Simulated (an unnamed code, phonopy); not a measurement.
# Mo: pressure against volume, fitted and tested on a withheld row

System: Mo, 1 Mo in the cell, space group Im-3m. From the study “Grüneisen parameters and expansion of Mo (Im-3m)”.

Method: DFT PBEsol, scalar-relativistic, plane waves, PAW; PAW set soft_1 (unnamed code). Settings shared by all rows: cutoff 420 eV. The q-mesh is coarse, and the expansion can converge slowly with it.

Results; the value marked ? is withheld:

| volume (Å³/atom) | pressure (GPa) |
| --- | --- |
| 14.874 | 9.11 |
| 15.104 | 4.38 |
| 15.334 | 0.00 |
| 15.564 | ? |
| 15.794 | -7.82 |
| 16.1 | -12.39 |

Fit the rows given and predict the pressure at volume = 15.564 Å³/atom.

**Law.** The bulk modulus is B = −dP/d ln V, and it changes with volume, so the pressure is fitted as a parabola in u = ln(V/15.564). In symbols, P = c0 + c1 u + c2 u², with pressure in GPa.

**Fit.** Least squares on 5 rows gives c0 = -4.0659, c1 = -264.833 and c2 = 564.878.

| volume (Å³/atom) | u | computed | fit | computed − fit |
| --- | --- | --- | --- | --- |
| 14.874 | -0.045346 | 9.11 | 9.105 | 0.005 |
| 15.104 | -0.030001 | 4.38 | 4.388 | -0.008 |
| 15.334 | -0.014888 | 0.00 | 0.002 | -0.002 |
| 15.794 | 0.01467 | -7.82 | -7.829 | 0.009 |
| 16.1 | 0.033859 | -12.39 | -12.385 | -0.005 |

At V = 15.564, where u = 0, the slope gives B = −dP/d ln V = 265 GPa. The fit crosses zero pressure at u = -0.0149, V = 15.33 Å³/atom.

**Prediction.** At volume = 15.564 Å³/atom, u = 0, so the law predicts -4.066 GPa. The computed value is -4.06 GPa, within one unit of its last digit of the prediction. The row lies between fitted rows, so this is an interpolation. The miss is of the size of the rounding of the printed values.

Measured cost of this study's runs, whether or not they are used above (unnamed code, PBEsol, Mo, 1 atom, cutoff 420 eV), all on 8 threads of Arm Neoverse V2, shared host:

| run | k-mesh | q-mesh | runs | wall time |
| --- | --- | --- | --- | --- |
| SCF | 8×8×8 | – | 1 | 0.81 s |
| cell relaxation | 18×18×18 | – | 1 | 1.8 s |
| cell relaxation | 20×20×20 | – | 1 | 1.8 s |
| DFPT phonons | 20×20×20 | 4×4×4 | 6 | 58 to 65 s each |
| SCF | 20×20×20 | – | 5 | 0.49 to 1 s each |

[Hosts, paths, dates, database ids (printed as entryN), source tags and the programs' standing remarks are cut or masked in the printed files.]

[A step with changed settings may run another functional than the one named; its input shows which.]
